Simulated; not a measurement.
## Preparing SiC (F-43m) as a host crystal

Before any defect goes in: SiC (F-43m) at rest, and how it screens a charge.

Program: an electronic-structure code. Level of theory: plane-wave PAW DFT, r2SCAN; relaxation of the host's cell and atoms, in the first sound run; inputs show where later runs differ. Results are calculated unless marked as measured.

The experiments to compare with:

For SiC, 3C polytype (zincblende) (single crystals from silicon oxide and carbon black reaction at 2800 K, annealed in air), “On melting of silicon carbide under pressure” (2012, arxiv:1210.3244) quotes earlier work: lattice constant a (a of cubic 3C-SiC starting crystals) 4.357 Å [Starting-material characterisation; no method, uncertainty or temperature given].

For SiC, cubic 3C zincblende (literature value), “Insight into the structural, elastic and electronic properties of a new orthorhombic 6O-SiC polytype” (2020, pmc:7200658) quotes earlier work: band gap (indirect gap) 2.4 eV [literature value; measurement temperature and method not stated].

**1. Starting point**

Symmetry: F-43m, No. 216, cubic system. Conventional cell: a = 4.357 Å, b = 4.357 Å, c = 4.357 Å, α = 90.00°, β = 90.00°, γ = 90.00°. Nearest to Si lie 4 C at 1.89 Å. C has 4 Si at 1.89 Å nearest. Farther neighbours are not listed.

**2. Host cell relaxation**

Cell and atoms are relaxed together, until forces and stress fall under their thresholds.

File cell/input.yaml:

```yaml
crystal:
  lattice:
    - [0.0, 2.1784266, 2.1784266]
    - [2.1784266, 0.0, 2.1784266]
    - [2.1784266, 2.1784266, 0.0]
  atoms:
    - { symbol: Si, position: [0.0, 0.0, 0.0] }
    - { symbol: C, position: [0.25, 0.25, 0.25] }
basis:
  ecutwfc: 500
  xc_grid: 2
hamiltonian:
  xc: r2scan
kpoints:
  mp_grid: { grid: [11, 11, 11] }
scf:
  occupations: { method: fixed }
  max_iter: 100
relax:
  f_tol: 0.005
  max_steps: 60
  cell: {}
output:
  forces: true
  stress: true
checkpoint:
  write: "../cell.run"
  compress: false
  write_wavefunctions: false
  write_every: 100000
```

On the command line:

```sh
$ dft run input.yaml --threads 12 --pin off --max-ram 56524MiB --backend cuda --events-out ev --progress --plain --runs-dir out --max-vram 78GiB
```

Numbers of over 12 decimals in the logs are rounded to 6 here.

Output:

```text
Engine: dft, aarch64-unknown-linux-gnu
[...]
Pseudopotential: Si, paw, valence charge 4, recommended cutoff 500 eV (meta_gga), Si.paw
Pseudopotential: C, paw, valence charge 4, recommended cutoff 500 eV (meta_gga), C.paw
Functional definition: r2SCAN
[...]
Crystal: 2 atoms, lattice volume = 20.676 Å³
Basis set: ecut = 500 eV, 531 PW (Γ), exchange–correlation on 48×48×48 points (8 copies of the dense FFT grid, shifted against one another)
Bands: 8, of which v1, the nominal top of the filled ones, is band 4 counted from 1 (3 counted from 0)
[...]
Space group: F-43m (ITA 216), of the structure as read, at distance tolerance 2.7e-5 Å
k-points: 56 of 1331 (time reversal used)
[...]
Functional: x = r2scan, c = r2scan; τ floored in thin density (d = 2e-4 eV/Å³)
[...]
SCF 3 converged in 4 iterations: F = -891.333977 eV  dr2 = 9.63e-12
relax step   3: F+E_penalty+E_count = -891.33397673 eV  Δ(F+E_penalty+E_count) = +1.905e-6 eV  max|allowed force component| = 1.342e-16 eV/Å  Δτ_max = 0.0000 Å  P = -0.039 GPa  Ω = 20.671 Å³  stress o [...]
basis re-selected at this cell: Δ(F+E_penalty+E_count) = +1.905e-6 eV, ΔP = -0.000 GPa vs the last step (what re-selecting the basis moved, of the pressure what is left beyond the Pulay correction tha [...]
SCF converged after 4 iterations
Free energy (F): -891.333977 eV
[...]
Fermi energy:    9.373655 eV
--- Per-component energies (eV) ---
[...]
--- Forces (eV/Å), atoms counted from 1 ---
[...]
--- Stress (GPa, compression-positive) ---
       -0.038682      -0.000000       0.000000
        0.000000      -0.038682       0.000000
        0.000000       0.000000      -0.038682
  P = ⅓ Tr σ = -0.0387 GPa (-0.387 kbar)
--- Band table (eV; the first three rows and the last of 56) ---
[...]
--- Relaxed structure (2 steps of the walk, 2 accepted, 1 SCFs on fresh bases) ---
[...]
```

Elapsed: 1.4 s, on 1 × NVIDIA GB200 with 12 threads of Arm Neoverse V2, shared host; peak memory 1.1 GiB; 3 s of CPU time.

Little changed from the start: no atom moved by 0.005 Å and no cell edge by 0.1 %.

Numbers from this step:

```
pressure : -0.03868 GPa
```

**3. Dielectric tensors of the host**

The response to a uniform electric field gives the electronic dielectric tensor.

This step: plane-wave PAW DFPT, PBEsol; dielectric tensors, Born charges and zone-centre modes of the host.

File eps/input.yaml:

```yaml
crystal:
  lattice:
    - [0.0, 2.1782807474, 2.1782807474]
    - [2.1782807474, 0.0, 2.1782807474]
    - [2.1782807474, 2.1782807474, 0.0]
  atoms:
    - { symbol: Si, position: [0.0, 0.0, 0.0] }
    - { symbol: C, position: [0.25, 0.25, 0.25] }
basis:
  ecutwfc: 420
hamiltonian:
  xc: pbesol
kpoints:
  mp_grid: { grid: [9, 9, 9] }
scf:
  occupations: { method: fixed }
  max_iter: 100
phonons:
  method: dfpt
  dielectric: true
  rigid_motions: translations
```

Output:

```text
[...]
Crystal: 2 atoms, lattice volume = 20.671 Å³
Basis set: ecut = 420 eV, 411 PW (Γ), exchange–correlation on 48×48×48 points (8 copies of the dense FFT grid, shifted against one another)
Bands: 8, of which v1, the nominal top of the filled ones, is band 4 counted from 1 (3 counted from 0)
[...]
k-points: 125 of 729 (irreducible under 4 space group operations, time reversal used)
[...]
SCF iter   1: F=—  HF=-868.710541 eV  |F-HF|=—  |Δ(HF+E_count)|=         —  Δρ=8.13e-3  dr2=1.65e-2  ethr=1.77e-3  ⟨swp⟩=4.4  Hψ=7089  notcnv=0  defer=211
[...]
k-points: 110 of 1000 (irreducible under 6 space group operations, time reversal used)
[...]
SCF iter   3: F=—  HF=-868.707485 eV  |F-HF|=—  |Δ(HF+E_count)|=   1.07e-6  Δρ=2.47e-5  dr2=1.29e-7  ethr=1.22e-8
SCF iter   4: F=-868.707485 eV  HF=-868.707485 eV  |F-HF|=1.34e-10  |Δ(HF+E_count)|=   3.87e-8  Δρ=3.02e-6  dr2=5.97e-10  ethr=1.61e-9
SCF 1 converged in 4 iterations: F = -868.707485 eV  dr2 = 5.97e-10
[...]
WARN: field response: ε∞ stands inside a basis, on 10×10×10 points; the force constants stand on the 9×9×9 k-mesh, whose period is 13.91 times the interband length at k = (0.0000, 0.4444, 0.4444), dir [...]
SCF converged after 7 iterations
Free energy (F): -868.705737 eV
[...]
Fermi energy:    9.431065 eV
[...]
--- Band table (eV; the first three rows and the last of 125) ---
[...]
--- Phonons (Γ-DFPT): 2 representative perturbations + reference, on 125 of 729 k-points (Σ response iterations 10) ---
  k mesh reduced under 4 symmetry operations, with k and −k counted as one. Each operation leaves every solved perturbation unchanged. A smaller set is not considered because the run solves the response to a homogeneous field
  ASR residual: 1.479e-6 → 0.000e0 eV/Å²; symmetrization residual: 1.128e-7 eV/Å²
  ASR residual per site (eV/Å²): 1.48e-6 1.32e-6
  Γ frequencies (cm⁻¹): 0.00 0.00 0.00 786.72 786.72 786.72
  ε∞ (high-frequency dielectric tensor):
        7.056232     0.000000    -0.000000
        0.000000     7.056232     0.000000
       -0.000000     0.000000     7.056232
  ε⁰ (static dielectric tensor: ions relaxed, cell fixed):
       10.435361    -0.000000    -0.000000
       -0.000000    10.435361     0.000000
       -0.000000     0.000000    10.435361
  ε⁰ − ε∞ (ionic part):
        3.379130    -0.000000     0.000000
       -0.000000     3.379130     0.000000
        0.000000     0.000000     3.379130
  softest optical mode at Γ: 786.72 cm⁻¹; the repairs (sum rule, projections) moved no ω² at Γ by more than (0.21 cm⁻¹)²
  Born effective charges Z* (e; rows j = field, columns β = displacement):
    site 0:
         2.71878   -0.00000    0.00000
        -0.00000    2.71878    0.00000
        -0.00000    0.00000    2.71878
    site 1:
        -2.71878    0.00000   -0.00000
         0.00000   -2.71878   -0.00000
         0.00000   -0.00000   -2.71878
  Z* charge neutrality: 9.787e-4 e pre-enforcement
  solved inside a basis spanned on kpoints, on 10×10×10 k-points, its susceptibility summed on 14×14×14: ε∞ is read to err by 2.0e-2, Z* by 9.6e-3 e (field_mesh: kpoints solves on kpoints); Z* is corrected for what the basis lacks
  optical modes at Γ without the LO–TO term, one row a degenerate level:
      ω (cm⁻¹)  modes    IR ((D/Å)²/amu)
        786.72      3            60.8107
  optical modes at Γ + LO–TO along q̂ = [1.0000, 0.0000, 0.0000]:
      ω (cm⁻¹)  modes    IR ((D/Å)²/amu)
        786.72      2            40.5405
        956.73      1            20.2702
  optical modes at Γ + LO–TO along q̂ = [0.0000, 1.0000, 0.0000]:
      ω (cm⁻¹)  modes    IR ((D/Å)²/amu)
        786.72      2            40.5405
        956.73      1            20.2702
  optical modes at Γ + LO–TO along q̂ = [0.0000, 0.0000, 1.0000]:
      ω (cm⁻¹)  modes    IR ((D/Å)²/amu)
        786.72      2            40.5405
        956.73      1            20.2702
[...]
```

It took 5.3 s on 1 × NVIDIA GB200 with 12 threads; peak memory 1.4 GiB; 22 s of CPU time.

Electronic dielectric tensor:

```
7.06 0.00 0.00
0.00 7.06 0.00
0.00 0.00 7.06
```

Static dielectric tensor:

```
10.44  0.00  0.00
 0.00 10.44  0.00
 0.00  0.00 10.44
```

The electronic dielectric tensor is isotropic, 7.06. The static dielectric tensor is isotropic, 10.44.

**4. Primitive cell on a dense mesh**

A dense mesh gives the host's converged energy, against which the supercell's sampling is tested.

This step: plane-wave PAW DFT, r2SCAN; single point of the host's primitive cell on a dense mesh.

File dense/input.yaml:

```yaml
crystal:
  lattice:
    - [0.0, 2.1782807474, 2.1782807474]
    - [2.1782807474, 0.0, 2.1782807474]
    - [2.1782807474, 2.1782807474, 0.0]
  atoms:
    - { symbol: Si, position: [0.0, 0.0, 0.0] }
    - { symbol: C, position: [0.25, 0.25, 0.25] }
basis:
  ecutwfc: 500
  xc_grid: 2
hamiltonian:
  xc: r2scan
kpoints:
  mp_grid: { grid: [11, 11, 11] }
scf:
  occupations: { method: fermi_dirac, width: 0.01 }
  max_iter: 80
```

Output:

```text
[...]
Crystal: 2 atoms, lattice volume = 20.671 Å³
Basis set: ecut = 500 eV, 531 PW (Γ), exchange–correlation on 48×48×48 points (8 copies of the dense FFT grid, shifted against one another)
Bands: 8, of which v1, the nominal top of the filled ones, is band 4 counted from 1 (3 counted from 0)
[...]
k-points: 56 of 1331 (time reversal used)
[...]
SCF iter   2: F=—  HF=-891.334019 eV  |F-HF|=—  |Δ(HF+E_count)|=   4.43e-2  Δρ=3.99e-3  dr2=1.77e-3  dr2_τ=3.48e-5  ethr=5.99e-5  ⟨swp⟩=2.4  Hψ=1372  notcnv=0
[...]
SCF iter   6: F=—  HF=-891.333977 eV  |F-HF|=—  |Δ(HF+E_count)|=   4.22e-8  Δρ=2.45e-5  dr2=1.06e-7  dr2_τ=7.30e-10  ethr=7.16e-9  ⟨swp⟩=2.0  Hψ=634  notcnv=0
SCF iter   7: F=-891.333977 eV  HF=-891.333977 eV  |F-HF|=8.64e-10  |Δ(HF+E_count)|=   3.48e-9  Δρ=4.86e-6  dr2=4.19e-9  dr2_τ=3.18e-11  ethr=1.25e-9  ⟨swp⟩=2.0  Hψ=896  notcnv=0
SCF 1 converged in 7 iterations: F = -891.333977 eV  dr2 = 4.19e-9
[...]
SCF converged after 7 iterations
Free energy (F): -891.333977 eV
[...]
Fermi energy:    10.278048 eV
[...]
```

The job ended after 1.1 s (1 × NVIDIA GB200 with 12 threads; peak memory 0.98 GiB; 1.6 s of CPU time).

**5. Self-consistent run**

This step: plane-wave PAW DFT, r2SCAN; single point of the defect-free supercell, a test of its k-points.

System of this step: SiC (F-43m). The cell holds 216 atoms: 108 Si and 108 C. Its edges and angles: a = 13.070 Å, b = 13.070 Å, c = 13.070 Å, α = 90.0°, β = 90.0°, γ = 90.0°.

File pristine.sampling/input.yaml:

```yaml
crystal:
  lattice:
    - [13.0696844844, 0.0, 0.0]
    - [0.0, 0.0, -13.0696844844]
    - [0.0, 13.0696844844, 0.0]
  atoms:
    - { symbol: Si, position: [0.0, 0.0, 0.0] }
    - { symbol: Si, position: [0.0, 0.1666666667, 0.1666666667] }
    - { symbol: Si, position: [0.1666666667, 0.0, 0.1666666667] }
    - { symbol: Si, position: [0.1666666667, 0.1666666667, 0.0] }
    - { symbol: C, position: [0.0833333333, 0.0833333333, 0.25] }
    - { symbol: C, position: [0.0833333333, 0.25, 0.0833333333] }
    - { symbol: C, position: [0.25, 0.0833333333, 0.0833333333] }
    - { symbol: C, position: [0.25, 0.25, 0.25] }
    - { symbol: Si, position: [0.0, 0.0, 0.3333333333] }
    - { symbol: Si, position: [0.0, 0.1666666667, 0.5] }
    - { symbol: Si, position: [0.1666666667, 0.0, 0.5] }
    - { symbol: Si, position: [0.1666666667, 0.1666666667, 0.3333333333] }
    - { symbol: C, position: [0.0833333333, 0.0833333333, 0.5833333333] }
    - { symbol: C, position: [0.0833333333, 0.25, 0.4166666667] }
    - { symbol: C, position: [0.25, 0.0833333333, 0.4166666667] }
    - { symbol: C, position: [0.25, 0.25, 0.5833333333] }
    - { symbol: Si, position: [0.0, 0.0, 0.6666666667] }
    - { symbol: Si, position: [0.0, 0.1666666667, 0.8333333333] }
    - { symbol: Si, position: [0.1666666667, 0.0, 0.8333333333] }
    - { symbol: Si, position: [0.1666666667, 0.1666666667, 0.6666666667] }
    - { symbol: C, position: [0.0833333333, 0.0833333333, 0.9166666667] }
    - { symbol: C, position: [0.0833333333, 0.25, 0.75] }
    - { symbol: C, position: [0.25, 0.0833333333, 0.75] }
    - { symbol: C, position: [0.25, 0.25, 0.9166666667] }
    - { symbol: Si, position: [0.0, 0.3333333333, 0.0] }
    - { symbol: Si, position: [0.0, 0.5, 0.1666666667] }
    - { symbol: Si, position: [0.1666666667, 0.3333333333, 0.1666666667] }
    - { symbol: Si, position: [0.1666666667, 0.5, 0.0] }
    - { symbol: C, position: [0.0833333333, 0.4166666667, 0.25] }
    - { symbol: C, position: [0.0833333333, 0.5833333333, 0.0833333333] }
[... 180 atom lines left out ...]
    - { symbol: Si, position: [0.8333333333, 0.6666666667, 0.8333333333] }
    - { symbol: Si, position: [0.8333333333, 0.8333333333, 0.6666666667] }
    - { symbol: C, position: [0.75, 0.75, 0.9166666667] }
    - { symbol: C, position: [0.75, 0.9166666667, 0.75] }
    - { symbol: C, position: [0.9166666667, 0.75, 0.75] }
    - { symbol: C, position: [0.9166666667, 0.9166666667, 0.9166666667] }
basis:
  ecutwfc: 500
  xc_grid: 2
hamiltonian:
  xc: r2scan
kpoints:
  mp_grid: { grid: [1, 1, 1] }
scf:
  occupations: { method: fermi_dirac, width: 0.01 }
  max_iter: 80
```

Output:

```text
[...]
Crystal: 216 atoms, lattice volume = 2232.520 Å³
Basis set: ecut = 500 eV, 56619 PW (Γ), exchange–correlation on 192×192×192 points (8 copies of the dense FFT grid, shifted against one another)
Bands: 648, of which v1, the nominal top of the filled ones, is band 432 counted from 1 (431 counted from 0)
[...]
k-points: 1
[...]
SCF iter   2: F=—  HF=-96262.950764 eV  |F-HF|=—  |Δ(HF+E_count)|=    4.87e0  Δρ=4.66e-3  dr2=3.33e-1  dr2_τ=4.46e-3  ethr=7.14e-5  ⟨swp⟩=3.0  Hψ=1196  notcnv=0  defer=207
[...]
automatic band count: iteration 3 solves 500 bands in place of 648: the levels show a gap, and the empty bands left out lie too high to hold charge; the band table lists the bands solved (type scf.n_e [...]
[...]
SCF iter   6: F=—  HF=-96262.919783 eV  |F-HF|=—  |Δ(HF+E_count)|=   3.82e-5  Δρ=1.39e-5  dr2=2.90e-6  dr2_τ=5.66e-8  ethr=7.39e-9  ⟨swp⟩=2.0  Hψ=762  notcnv=0  defer=59
SCF iter   7: F=-96262.919785 eV  HF=-96262.919785 eV  |F-HF|=1.46e-8  |Δ(HF+E_count)|=   1.71e-6  Δρ=1.46e-6  dr2=3.52e-8  dr2_τ=6.14e-10  ethr=1.16e-10  ⟨swp⟩=3.0  Hψ=1000  notcnv=0
SCF 1 converged in 7 iterations: F = -96262.919785 eV  dr2 = 3.52e-8
[...]
SCF converged after 7 iterations
Free energy (F): -96262.919785 eV
[...]
Fermi energy:    10.234667 eV
[...]
```

Run time: 2 s. Hardware: 1 × NVIDIA GB200 with 12 threads; peak memory 1.4 GiB.

This step gave:

* energy over dense mesh: 0.005323 eV/atom

**6. Results**

| Property | Result |
| --- | --- |
| primitive cell vectors, lengths | 3.081, 3.081, 3.081 Å |
| electronic dielectric constant | 7.06 |
| static dielectric constant | 10.44 |
| gap on the k-mesh of the response run (PBEsol) | 1.39 eV |
| energy an atom at the zone centre alone less that on the dense mesh | 0.005 eV |

The k-mesh can miss the band edges, so this gap is an upper bound at this level. All at zero temperature.

Comparison with the measured values:

| quantity | measured | r2SCAN |
| --- | --- | --- |
| lattice constant a (Å) | 4.357 | 4.357 (-0.0 %) |
| band gap (gap on the k-mesh) (eV) | 2.4 | 1.82 (-0.58 eV) |

Measured values from arxiv:1210.3244 (2012) and pmc:7200658 (2020).

How well it matches: The lattice constant a matches within 0.05 %: good agreement. The band gap is off by -0.58 eV. Local and semilocal functionals usually give gaps below the measured ones. The computed gap is read on a k-mesh, which can miss the band edges. Zero-point and thermal motion shift the measured gap. The grades are ours: good and fair within 0.7 and 1.5 % for the lattice constant a. Zero-point motion and thermal expansion are not in the computed lattice constants.

[Logs are printed without paths, hosts, clocks, repeated set-up lines and the standing remarks that a program may print on its own settings, such as how far it seeks lower states.]

[Hosts, paths, dates, database ids (printed as entryN), source tags and the programs' standing remarks are cut or masked in the printed files.]

[Runs of the host that timed out are not shown.]

[For some hosts the program warned that the k-mesh of the response run may be too coarse for force constants and the static dielectric constant; such warnings are not always shown.]
